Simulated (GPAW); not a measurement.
# Energy-loss spectra of ZnSe (Stilleite) at finite momentum

What would EELS show for ZnSe (Stilleite) at finite q?

Main program and level: GPAW 26.7.0; DFT, LDA, plane-wave PAW (GPAW data sets), scalar-relativistic, RPA, finite momentum transfer.

## (1) The starting structure

The structure is cubic, space group F-43m (No. 216). Conventional cell: a = 5.668 Å, b = 5.668 Å, c = 5.668 Å, α = 90.00°, β = 90.00°, γ = 90.00°. Nearest to Se lie 4 Zn at 2.45 Å. Zn has 4 Se at 2.45 Å nearest. Farther neighbours and most contacts between anions are not listed.

Coordinates:

```cif
data_structure
_symmetry_space_group_name_H-M 'P 1'
_symmetry_Int_Tables_number 1
_cell_length_a 4.0076
_cell_length_b 4.0076
_cell_length_c 4.0076
_cell_angle_alpha 60.000
_cell_angle_beta 60.000
_cell_angle_gamma 60.000
_cell_volume 45.51
loop_
_atom_site_label
_atom_site_type_symbol
_atom_site_fract_x
_atom_site_fract_y
_atom_site_fract_z
_atom_site_occupancy
Se1 Se 0.75000 0.75000 0.75000 1
Zn2 Zn 0.00000 0.00000 0.00000 1
```

## (2) Bands for the response

The response needs many more empty bands than the density does.

This step: DFT, LDA, plane-wave PAW (GPAW data sets), scalar-relativistic, bands at fixed density (GPAW 26.7.0).

File nscf.py:

```python
from ase.dft.bandgap import bandgap
from gpaw import GPAW, FermiDirac

calc = GPAW('gs.gpw').fixed_density(kpts={'size': (11, 11, 11), 'gamma': True}, nbands=50, convergence={'bands': 44},
                                    occupations=FermiDirac(0.001), txt='nscf.txt')
print('gap (eV)', bandgap(calc, output=None)[0])
print('direct gap (eV)', bandgap(calc, direct=True, output=None)[0])
print('top band over the Fermi level (eV)', min(calc.get_eigenvalues(kpt=k)[43] for k in range(len(calc.get_ibz_k_points()))) - calc.get_fermi_level())
calc.write('full.gpw', mode='all')
```

Launch:

```bash
> OMP_NUM_THREADS=1 python nscf.py
```

Numbers of over 12 decimals in the logs are rounded to 6 here.

Output:

```text
Diagonalizing LCAO Hamiltonian
Converting LCAO to pw mode
convergence criteria:
- Maximum integral of absolute [eigenst]ate change: 4e-08 eV^2 / valence electron
maximum number of iterations: 150

SCF iterations
|iter     |      energy | eigst |  dens |
|iter:   1||             | +3.99 |       |
|iter:   2||             | +2.76 |       |
|iter:   3||             | +1.96 |       |
[...]
|iter:  14||             | -6.50 |       |
|iter:  15||             | -7.05 |       |
|iter:  16||             | -7.53c|       |
SCF steps: 16
  __  _  _
 | _ |_)|_||  |
 |__||  | ||/\| - 26.7.0

Versions:
  Python: 3.12.14
  ASE:    3.29.0
  Numpy:  2.5.5
  Scipy:  1.18.1
  Libxc:  7.0.0

Input parameters:
  mode=PW(ecut=500.0),
  convergence={'bands': 44},
  gpts=array([21, 21, 21]),
  kpts=MonkhorstPack(size=(11, 11, 11), gamma=True),
  maxiter=150,
  nbands=50,
  occupations=Occupations(name='fermi-dirac', width=0.001, fixmagmom=False),
  parallel={},
  xc=XC(name='LDA')

--- standard output ---
gap (eV) 1.044386
direct gap (eV) 1.044386
top band over the Fermi level (eV) 40.618775
```

Wall time 1.7 min (1 thread of Arm Neoverse V1, shared host); peak memory 0.2 GiB.

Read-outs, printed or worked out from the files:

* gap on the k-mesh: 1.044 eV
* direct gap on the mesh: 1.044 eV

## (3) Loss at finite momentum

At finite momentum transfer the loss function −Im 1/ε shows plasmons and single-particle transitions.

This step: DFT, LDA, plane-wave PAW (GPAW data sets), scalar-relativistic, RPA, finite momentum transfer (GPAW 26.7.0).

File eels.py:

```python
import numpy as np
from gpaw.response.df import DielectricFunction

df = DielectricFunction('full.gpw', frequencies={'type': 'nonlinear', 'domega0': 0.03, 'omega2': 8},
                        ecut=50,
                        eta=0.15,
                        nbands=44,
                        txt='df.txt')
for i, q_c in enumerate([[0.0909090909, 0.0000000000, 0.0000000000], [0.1818181818, 0.0000000000, 0.0000000000], [0.2727272727, 0.0000000000, 0.0000000000], [0.3636363636, 0.0000000000, 0.0000000000], [0.4545454545, 0.0000000000, 0.0000000000]]):
    df.get_eels_spectrum(xc='RPA', q_c=np.array(q_c), filename=f'eels_{i}.csv')
```

Launch:

```bash
> OMP_NUM_THREADS=1 python eels.py
```

Output:

```text
Using integrator: PointIntegrator
NonLinearFrequencyDescriptor(from 0.000 to 58.991 eV, 486 points)
Nonperiodic BCs:  [False False False]
Using integrator: PointIntegrator
NonLinearFrequencyDescriptor(from 0.000 to 58.991 eV, 486 points)
Nonperiodic BCs:  [False False False]

Calculating chi0 body with:
    Ground state adapter containing:
    Number of spins: 1
    Number of kpoints: 1331
    Number of irreducible kpoints: 56
    Number of completely occupied states: 9
    Number of partially occupied states: 9

    Linear response parametrization:
    q_c: [0.0909090909, 0.0, 0.0]
    Number of frequency points: 486
    Planewave cutoff: 50.0
    Number of bands: 44
    Number of planewaves: 36
    Broadening (eta): 0.15

Integrating chi0 body.

Symmetries of q_c:
    Direct symmetries (Uq -> q): 6
    Indirect symmetries (TUq -> q): 0
In total 6 allowed symmetries.

286 groups of equivalent kpoints. 78.512397% reduction.

Integral kind: spectral function
```

Run time: 1.8 min. Hardware: 1 thread; peak memory 0.25 GiB.

Numbers from this step:

| Quantity | Value |
| --- | --- |
| centre of weight of the strongest loss peak in the window | 16.41 eV |

The momentum lies along (-0.58, 0.58, 0.58); sum at mesh points, not converged in k. Loss function −Im 1/ε(q,E) against energy loss; read off at these points:

```
energy loss (eV)  q = 0.17 Å⁻¹  q = 0.35 Å⁻¹  q = 0.52 Å⁻¹  q = 0.70 Å⁻¹  q = 0.87 Å⁻¹
             0.0             0             0             0             0             0
             1.0       0.00246       0.00166       0.00127       0.00103        8.6e-4
             2.0        0.0251       0.00536       0.00302       0.00230       0.00192
             3.0        0.0381        0.0173        0.0112       0.00622       0.00563
             4.0        0.0906        0.0517        0.0300        0.0150        0.0115
             5.0        0.0814        0.0971        0.0706        0.0510        0.0314
             6.0         0.139         0.110        0.0992        0.0928        0.0641
             7.0         0.158         0.157         0.143         0.112        0.0927
             8.0         0.208         0.184         0.166         0.159         0.137
             9.0         0.283         0.238         0.230         0.196         0.204
            10.0         0.420         0.370         0.361         0.254         0.210
            11.0         0.487         0.469         0.394         0.372         0.274
            12.0         0.607         0.575         0.516         0.472         0.423
            13.0         0.815         0.785         0.698         0.633         0.568
            14.0          1.21          1.11         0.989         0.886         0.648
            15.0          1.87          1.60          1.20         0.907         0.685
            15.4          2.07          1.68          1.31         0.964         0.729
            15.6          2.01          1.76          1.40          1.03         0.726
            16.0          1.71          1.61          1.35         0.963         0.688
            17.0          1.67          1.53          1.38          1.18         0.955
            17.8          1.51          1.63          1.60          1.36          1.13
            18.0          1.41          1.57          1.59          1.43          1.18
            19.0          1.13          1.17          1.24          1.30          1.07
            20.0          1.06          1.10          1.18          1.21          1.13
            21.0          1.12          1.15          1.21          1.24          1.19
            22.0         0.937          1.01          1.10          1.15          1.13
            23.0         0.756         0.795         0.887          1.00          1.15
            24.0         0.695         0.705         0.785         0.867         0.937
            25.0         0.585         0.638         0.700         0.775         0.872
            26.0         0.566         0.629         0.682         0.752         0.867
            27.0         0.481         0.494         0.513         0.566         0.648
            28.0         0.417         0.442         0.453         0.507         0.582
            29.0         0.409         0.391         0.396         0.426         0.456
            30.0         0.382         0.363         0.363         0.387         0.420
            31.0         0.311         0.308         0.316         0.329         0.352
            32.0         0.288         0.288         0.281         0.294         0.319
            33.0         0.266         0.259         0.249         0.253         0.265
            34.0         0.246         0.249         0.251         0.259         0.269
            35.0         0.229         0.224         0.225         0.236         0.244
            36.0         0.217         0.224         0.228         0.231         0.236
```

The loss function −Im 1/ε(q,E) (q = 0.17 Å⁻¹) has its highest peak at 15.4 eV.

## (4) Results

| Property | Result |
| --- | --- |
| centre of weight of the strongest loss peak in the window (loss at finite momentum, q = 0.17 per Å) | 16.4 eV |

**Reading.** At q = 0.17 Å⁻¹ the loss function has distinct maxima near 15.4 eV, 17.5 eV, 19.4 eV and 20.7 eV. Heights and fine structure depend on the k-mesh and the broadening typed. The window ends at 36 eV, and stronger loss can lie above it. Excitons are missing, and the LDA gap sets the onset of loss too low as a rule.

[Machine, clock and banner lines and Python warnings are left out of the logs.]

[Logs are printed without paths, hosts, clocks, repeated set-up lines and the standing remarks that a program may print on its own settings, such as how far it seeks lower states.]

[Hosts, paths, dates, database ids (printed as entryN), source tags and the programs' standing remarks are cut or masked in the printed files.]
